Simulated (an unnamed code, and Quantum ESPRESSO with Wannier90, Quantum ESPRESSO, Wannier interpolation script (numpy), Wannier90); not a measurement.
# FeO: Hall conductivities by two programs

The same cell of FeO goes through two programs. Which numbers are robust?

Program: unnamed code, and Quantum ESPRESSO with Wannier90. Level of theory: PBEsol, plane waves, spinors with spin–orbit coupling; Wannier interpolation. Results are calculated unless marked as measured.

Report form: the programs' logs are mostly left out.

The database entry behind the starting cell differs from later determinations by our own check (inexact against later determinations), so it need not match the best structure at ambient conditions.

## 1. The structure

The structure is cubic, space group Fm-3m (No. 225). The conventional cell has a = 4.311 Å, b = 4.311 Å, c = 4.311 Å, α = 90.00°, β = 90.00°, γ = 90.00°. Nearest to Fe lie 6 O at 2.16 Å. Nearest to O lie 6 Fe at 2.16 Å. Farther neighbours and most contacts between anions are not listed.

The cell is taken from the Crystallography Open Database. 

## 2. The state with spin–orbit coupling, the unnamed code

Without spin–orbit coupling the anomalous Hall conductivity of a collinear magnet vanishes, so the run uses two-component states. It also sets the energy scale for the windows of the Wannier step. With the coupling on, the direction of the moments lowers the symmetry and decides which components may be finite. A path through the zone is solved too, as a test for the model.

Starting order: parallel moments, majority spin along (0.00, 0.00, 1.00).

The input, input.yaml:

```yaml
crystal:
  lattice:
    - [0.0, 2.1554, 2.1554]
    - [2.1554, 0.0, 2.1554]
    - [2.1554, 2.1554, 0.0]
  atoms:
    - { symbol: Fe, position: [0.0, 0.0, 0.0], spin: 4.0, spin_axis: [0.0, 0.0, 1.0] }
    - { symbol: O, position: [0.5, 0.5, 0.5] }
kpoints:
  mp_grid: { grid: [8, 8, 8] }
  band_path:
    path:
      - [0.0, 0.0, 0.0]
      - [0.5, 0.0, 0.5]
      - [0.625, 0.25, 0.625]
      - [0.375, 0.375, 0.75]
      - [0.0, 0.0, 0.0]
      - [0.5, 0.5, 0.5]
    npoints: 15
scf:
  occupations: { method: fermi_dirac, width: 0.05 }
  n_extra_bands: 8
  max_iter: 120
hamiltonian:
  xc: pbesol
  pseudopotentials: { kind: nc_fr }
magnetization:
  noncollinear: true
  spin_orbit: true
basis:
  ecutwfc: 980.0
output:
  write_bands: true
  eigenvalues: true
checkpoint:
  write: ck
```

Run with:

```sh
> dft run input.yaml --threads 2 --pin off --max-ram 6144MiB --backend cpu --events-out ev --progress --plain --runs-dir out
```

Wall time 9.9 s (2 threads of Intel Xeon 6975P-C (Granite Rapids), shared host); peak memory 0.47 GiB; 20 s of CPU time.

Read from the output:

* Fermi energy: 14.57 eV
* magnetization: 4.000 μB

The run ends ferromagnetic, in the typed pattern.

The cutoff lies under the one recommended for these potentials, to save time; total energies need not be converged at it.

## 3. Wannier functions

Hall sums need up to millions of k-points, far too many to solve directly. Wannier functions carry the Hamiltonian from a coarse mesh to any point. States in the frozen window are kept exactly on the mesh, and the wide outer window gives the s and p orbitals states to project on.

Trial orbitals: Fe 4s, Fe 3d, O 2s and O 2p (20 spinor functions). The windows are counted from the Fermi energy of the run before: outer to 13.5 eV above it, frozen to 0.3 eV.

input.yaml, the sections that differ from step 2:

```yaml
kpoints:
  mp_grid: { grid: [8, 8, 8] }
checkpoint:
  read: ck
  post_process_only: true
output:
  wannier:
    kmesh: [6, 6, 6]
    projections:
      - { species: Fe, l: s, shell: 4 }
      - { species: Fe, l: d, shell: 3 }
      - { species: O, l: s, shell: 2 }
      - { species: O, l: p, shell: 2 }
    seedname: w
    disentanglement: { window: [-6.36, 28.04], frozen_window: [-6.36, 14.86] }
# crystal, scf, hamiltonian, magnetization, basis: as in step 2
```

It took 13 s on 2 threads; peak memory 0.75 GiB; 25 s of CPU time.

The run warns that some states missed the solver's threshold; the test on the path below shows whether that reached the model.

The run wrote the overlaps, projections and energies for the next step.

## 4. Sums over the zone

The Berry curvature peaks sharply where spin–orbit coupling splits states near the Fermi energy, so the sum is repeated on finer meshes, and a temperature smooths the occupation step.

A script picks the subspace from the projections, lowers the spread by a short descent, and takes spin and orbital operators from the orthonormalised projections. Pairs of states closer than 0.02 eV are damped in the spin and orbital sums (the key broadening serves the optics alone). Meshes are rounded to multiples of the Wannier mesh, and the results are averaged over the point group, which imposes its zeros and equalities. The tops of the windows are set anew from the energies on the Wannier mesh. Vectors are given as (σ_yz, σ_zx, σ_xy). The axis is that of the majority spin, which the programs print as a positive magnetization (up less down electrons); the magnetic moment of electrons points against their spin, so papers that count along it give the other sign.

The input, berry.in:

```
seed = w
model = projections
fermi_energy = 14.56732
temperature = 300
threads = 2
electrons = 14
moments = -0.000 0.000 3.474  0.000 0.000 0.738
meshes = 42 42 42  84 84 84  126 126 126
reduce_mesh = true
outer_window = -6.36 27.65
frozen_window = -6.36 15.11
subspace_iterations = 15
spread_steps = 150
start = atomic
broadening = 0.2
plane = -0.5 -0.0 -0.5  1 0 0  0 0 1
plane_points = 61
node_window = 0.2
node_mesh = 14
tight_binding_limit = true
bands_file = bands.tsv
path = 0 0 0  0.5 0 0.5  0.625 0.25 0.625  0.375 0.375 0.75  0 0 0  0.5 0.5 0.5
check_window = 0.54
```

Run with:

```sh
> python berry.py berry.in
```

Elapsed: 1.9 min, on 2 threads; peak memory 0.36 GiB; 3.6 min of CPU time.

The model follows the run's bands within 0.54 eV of the Fermi energy to 7.4 meV r.m.s. and 36 meV at worst, inside the 50 and 400 meV that were set as limits.

On the meshes from coarse to fine the Hall conductivity along the spin axis at 300 K reads -174, -210 and -197 S/cm. The last step changes it by about 7 %.

On the meshes from coarse to fine the spin Hall component z:xy at 300 K reads -80, -86 and -83 (hbar/e) S/cm. The last step changes it by about 4 %.

T = 300 K, mesh [126, 126, 126]; the frozen window ends at +0.5 eV, and values beyond are untested. The anomalous Hall conductivity, xy by shift of the Fermi energy, zero at the neutral filling:

```csv
shift of the Fermi energy (eV),"anomalous Hall conductivity, xy (S/cm)"
-1.50,-1.3
-1.40,-3.7
-1.30,-2.6
-1.20,-2.8
-1.10,-7.7
-1.00,0.7
-0.90,-0.1
-0.80,0.1
-0.65,-16.4
-0.55,-143
-0.45,-208
-0.35,-209
-0.25,-187
-0.15,-156
-0.05,-190
0.00,-197
0.05,-165
0.15,-62.8
0.25,-277
0.35,-474
0.45,-586
0.55,-448
0.65,-242
0.80,-81.6
0.90,43.7
1.00,81
1.10,81.1
1.20,77.1
1.30,74
1.40,26.8
1.50,25.1
```

T = 300 K, mesh [126, 126, 126]; the frozen window ends at +0.5 eV, and values beyond are untested. The spin Hall conductivity, z:xy by shift of the Fermi energy, zero at the neutral filling:

shift of the Fermi energy (eV), spin Hall conductivity, z:xy ((hbar/e) S/cm) and a bar from the least value:
```
    -1.50        -18 ###########################
    -1.35        -18 ###########################
    -1.20        -19 ###########################
    -1.05        -19 ###########################
    -0.95        -20 ###########################
    -0.80        -18 ###########################
    -0.65        -21 ##########################
    -0.50        -76 #####################
    -0.35        -89 ####################
    -0.20        -78 #####################
    -0.05        -74 #####################
     0.00        -83 ####################
     0.05        -82 ####################
     0.20        -97 ###################
     0.35       -246 ####
     0.50       -287 
     0.65       -156 #############
     0.80        -58 #######################
     0.95         11 ##############################
     1.05         15 ##############################
     1.20         14 ##############################
     1.35         -1 ############################
     1.50        -10 ############################
```

## 5. SCF on spinors, Quantum ESPRESSO

The second program starts from the same cell and the same pattern of moments (typed as fractions of the valence charge, somewhat larger).

Starting order: parallel moments, majority spin along (0.00, 0.00, 1.00).

The input, scf.in:

```
&control
  calculation = 'scf', prefix = 'w', outdir = './tmp', pseudo_dir = './pseudo'
/
&system
  ibrav = 0, nat = 2, ntyp = 2
  ecutwfc = 77
  occupations = 'smearing', smearing = 'fd', degauss = 0.003675
  nbnd = 31
  noncolin = .true., lspinorb = .true.
  starting_magnetization(1) = 0.375, angle1(1) = 0.0000, angle2(1) = 0.0000
/
&electrons
  conv_thr = 1e-09, mixing_beta = 0.4, mixing_mode = 'plain', electron_maxstep = 100
/
CELL_PARAMETERS angstrom
 0.00000000 2.15540000 2.15540000
 2.15540000 0.00000000 2.15540000
 2.15540000 2.15540000 0.00000000
ATOMIC_SPECIES
 Fe 1.0 Fe.upf
 O 1.0 O.upf
ATOMIC_POSITIONS crystal
 Fe 0.00000000 0.00000000 0.00000000
 O 0.50000000 0.50000000 0.50000000
K_POINTS automatic
 8 8 8 0 0 0
```

Run with:

```sh
> OMP_NUM_THREADS=1 mpirun -n 2 pw.x -nk 2 -in scf.in > scf.out
```

Read from the output:

```yaml
fermi_energy: 14.57 eV
magnetization: 0, 0, 4 μB
absolute_magnetization: 4.01 μB
```

The run ends ferromagnetic, in the typed pattern.

## 6. States on the Wannier mesh

This interface needs every point of a uniform mesh, without symmetry, and many empty states for the outer window.

The input, nscf.in:

```
&control
  calculation = 'nscf', prefix = 'w', outdir = './tmp', pseudo_dir = './pseudo', verbosity = 'low'
/
&system
  ibrav = 0, nat = 2, ntyp = 2
  ecutwfc = 77
  occupations = 'smearing', smearing = 'fd', degauss = 0.003675
  nbnd = 40
  noncolin = .true., lspinorb = .true.
  starting_magnetization(1) = 0.375, angle1(1) = 0.0000, angle2(1) = 0.0000
  nosym = .true., noinv = .true.
/
&electrons
  conv_thr = 1e-09, mixing_beta = 0.4, mixing_mode = 'plain', electron_maxstep = 100, diago_full_acc = .true.
/
CELL_PARAMETERS angstrom
 0.00000000 2.15540000 2.15540000
 2.15540000 0.00000000 2.15540000
 2.15540000 2.15540000 0.00000000
ATOMIC_SPECIES
 Fe 1.0 Fe.upf
 O 1.0 O.upf
ATOMIC_POSITIONS crystal
 Fe 0.00000000 0.00000000 0.00000000
 O 0.50000000 0.50000000 0.50000000
K_POINTS crystal
216
 0.0000000000 0.0000000000 0.0000000000 0.00462963
 0.0000000000 0.0000000000 0.1666666667 0.00462963
 0.0000000000 0.0000000000 0.3333333333 0.00462963
 ... (the rest of the uniform mesh)
```

Run with:

```sh
> OMP_NUM_THREADS=1 mpirun -n 2 pw.x -nk 2 -in nscf.in > nscf.out
```

## 7. The interface to Wannier90

Overlaps between neighbouring points give spreads and the position operator; the spin matrices serve the spin current.

The input, pw2wan.in:

```
&inputpp
  outdir = './tmp', prefix = 'w', seedname = 'w'
  write_mmn = .true., write_amn = .true., write_spn = .true., spn_formatted = .true.
/
```

Run with:

```sh
> OMP_NUM_THREADS=1 mpirun -n 2 pw2wannier90.x -in pw2wan.in > pw2wannier90.out
```

## 8. Wannier90

The subspace is chosen for smoothness across the zone with the frozen states kept; with no localisation steps the functions are the projections of the trial orbitals on that subspace.

The input, w.win:

```
num_wann = 20
num_bands = 32
exclude_bands = 1-8
dis_win_max = 35.12
dis_froz_max = 15.11
dis_num_iter = 40
dis_conv_tol = 1e-7
dis_mix_ratio = 0.8
num_iter = 0
conv_tol = 1e-6
conv_window = 4
num_print_cycles = 50
guiding_centres = true
spinors = true
spn_formatted = true
write_u_matrices = true
begin projections
f=0.000000,0.000000,0.000000:s;d
f=0.500000,0.500000,0.500000:s;p
end projections
begin unit_cell_cart
ang
 0.00000000 2.15540000 2.15540000
 2.15540000 0.00000000 2.15540000
 2.15540000 2.15540000 0.00000000
end unit_cell_cart
begin atoms_frac
Fe 0.00000000 0.00000000 0.00000000
O 0.50000000 0.50000000 0.50000000
end atoms_frac
mp_grid = 6 6 6
begin kpoints
 0.0000000000 0.0000000000 0.0000000000
 0.0000000000 0.0000000000 0.1666666667
 0.0000000000 0.0000000000 0.3333333333
 ... (the rest of the uniform mesh)
end kpoints
```

Run with:

```sh
> OMP_NUM_THREADS=1 mpirun -n 2 wannier90.x w > wannier90.out
```

This step gave:

```yaml
gauge_invariant_spread: 12.40 Å²
diagonal_spread: 1.04e-5 Å²
off_diagonal_spread: 2.977 Å²
total_spread: 15.38 Å²
```

Interpolated by postw90 (geninterp) along a path through the zone, the model misses the run's bands near the Fermi energy by 6.2 meV r.m.s. (32 meV at most).

## 9. Sums over the zone

The same sums are made on Wannier90's model.

A script takes Wannier90's subspace and gauge as they are, with no iterations of its own, and reads the exact spin matrices. Pairs of states closer than 0.02 eV are damped in the spin and orbital sums (the key broadening serves the optics alone). Meshes are rounded to multiples of the Wannier mesh, and the results are averaged over the point group, which imposes its zeros and equalities. Vectors are given as (σ_yz, σ_zx, σ_xy). The axis is that of the majority spin, which the programs print as a positive magnetization (up less down electrons); the magnetic moment of electrons points against their spin, so papers that count along it give the other sign.

The input, berry.in:

```
seed = w
model = wannier90
reduce_mesh = true
fermi_energy = 14.56615
temperature = 300
threads = 2
electrons = 14
moments = -0.000 -0.000 3.454  0.000 -0.000 0.323
meshes = 42 42 42  84 84 84  126 126 126
outer_window = -6.41 35.12
frozen_window = -6.41 15.11
broadening = 0.1
plane = -0.0 -0.5 -0.5  0 1 0  0 0 1
plane_points = 61
node_window = 0.2
node_mesh = 14
```

Run with:

```sh
> python berry.py berry.in
```

Run time: 1.7 min. Hardware: 2 threads; peak memory 0.35 GiB.

The model follows the run's bands within 0.54 eV of the Fermi energy to 6.2 meV r.m.s. and 32 meV at worst, inside the 50 and 400 meV that were set as limits.

On the meshes from coarse to fine the Hall conductivity along the spin axis at 300 K reads -182, -222 and -215 S/cm. The last step changes it by about 3 %.

On the meshes from coarse to fine the spin Hall component z:xy at 300 K reads -83, -89 and -86 (hbar/e) S/cm. The last step changes it by about 3 %, so at the Fermi energy the sum has settled for this model.

## 10. Side by side

Potentials: norm-conserving in the unnamed code, norm-conserving in Quantum ESPRESSO (the same PseudoDojo files). Cutoffs 980 and 1047.6 eV, self-consistent meshes 8×8×8 and 8×8×8, smearing 0.05 and 0.05 eV.

```csv
quantity,unnamed code,Quantum ESPRESSO
Hall conductivity along the spin axis (S/cm),-197,-215
spin Hall conductivity ((hbar/e) S/cm),-83,-86
"miss along the path near the Fermi energy, r.m.s. (eV)",0.007398,0.0062
```

The runs together. The anomalous Hall conductivity by shift of the Fermi energy, zero at the neutral filling:

```csv
shift of the Fermi energy (eV),unnamed code (S/cm),Quantum ESPRESSO (S/cm)
-1.50,-1.3,-0.9
-1.40,-3.7,-2.5
-1.30,-2.6,-3.4
-1.20,-2.8,-1.9
-1.10,-7.7,0.1
-1.00,0.7,-4.2
-0.90,-0.1,-7
-0.80,0.1,-0.9
-0.65,-16.4,-31.8
-0.55,-143,-135
-0.45,-208,-189
-0.35,-209,-193
-0.25,-187,-174
-0.15,-156,-148
-0.05,-190,-206
0.00,-197,-215
0.05,-165,-184
0.15,-62.8,-112
0.25,-277,-317
0.35,-474,-496
0.45,-586,-590
0.55,-448,-464
0.65,-242,-258
0.80,-81.6,-90.9
0.90,43.7,58
1.00,81,82.8
1.10,81.1,84.7
1.20,77.1,85.4
1.30,74,89.8
1.40,26.8,111
1.50,25.1,77.4
```

## 11. A check by hand

The volume an atom is 10.01 Å³, and its cube root, d = 2.16 Å, serves as a length scale. One conductance quantum over that length gives (e²/h)/d = 3.874×10⁻⁵ S / 2.16×10⁻⁸ cm = 1794 S/cm. The computed -215 S/cm is -0.12 of that. For a sample with a resistivity of 50 μΩ cm (σ = 2×10⁴ S/cm, a value assumed for the example) the Hall angle would be -215/20000 = -1.1 %.

## 12. Summary of results

```
Hall conductivity along the spin axis, unnamed          : -197 S/cm
Hall conductivity along the spin axis, Quantum ESPRESSO : -215 S/cm
spin Hall conductivity, unnamed                         : -83 (hbar/e) S/cm
spin Hall conductivity, Quantum ESPRESSO                : -86 (hbar/e) S/cm
```

The Hall conductivities, -197 and -215, differ by 8.4 % of the larger, about the size of the last mesh step (13). The spin Hall conductivities, -83 and -86, differ by 3.5 % of the larger. A shift of the Fermi energy by ±0.1 eV moves the largest component of the unnamed-code model between -197 and -108 S/cm, so doping, disorder or another functional can change it much. Leaving out the off-diagonal position elements (the tight-binding limit) moves the Hall vector by 2.0 %. Over the scan the two curves (xy) lie furthest apart at a shift of 1.40 eV (26.8 against 111), which is 14 % of the larger curve's peak. Both models are summed by one script on like meshes, so this tests the states and the Wannier functions, not the sum. The spin operators differ too: projected for the unnamed code, exact for Quantum ESPRESSO. postw90, at 0 K, on coarse meshes and at the typed Fermi energy, gives a spin Hall component z:xy of -102 on 24×24×24; sums at 0 K on such meshes scatter, so these are rough checks. The self-consistent runs give net moments of 4.00 and 4.00 μB a cell. In the results only the spin Hall component with the spin along the moments is given; where spin–orbit splittings are small, it also hangs on the damping of close pairs (0.02 eV here). Only the intrinsic part is computed; wherever there are carriers, scattering adds side-jump and skew parts of either sign. The typed magnetic state was kept; it was not shown to be the lowest, and a real sample may order otherwise. Without a Hubbard U, semilocal functionals describe the d shells of such compounds poorly.

[Logs and program files are shortened in this print: banners, set-up blocks, solver, clock and traceback lines can be left out without a mark of their own.]

[Logs are printed without paths, hosts, clocks, repeated set-up lines and the standing remarks that a program may print on its own settings, such as how far it seeks lower states.]

[Hosts, paths, dates, database ids (printed as entryN), source tags and the programs' standing remarks are cut or masked in the printed files.]

[Where a cell is said to come from a database of computed structures, the database is the Materials Project.]

[Lattice constants of own cells that a recipe calls measured were typed without a cited source.]

[This study's Quantum ESPRESSO runs used version 7.5.]
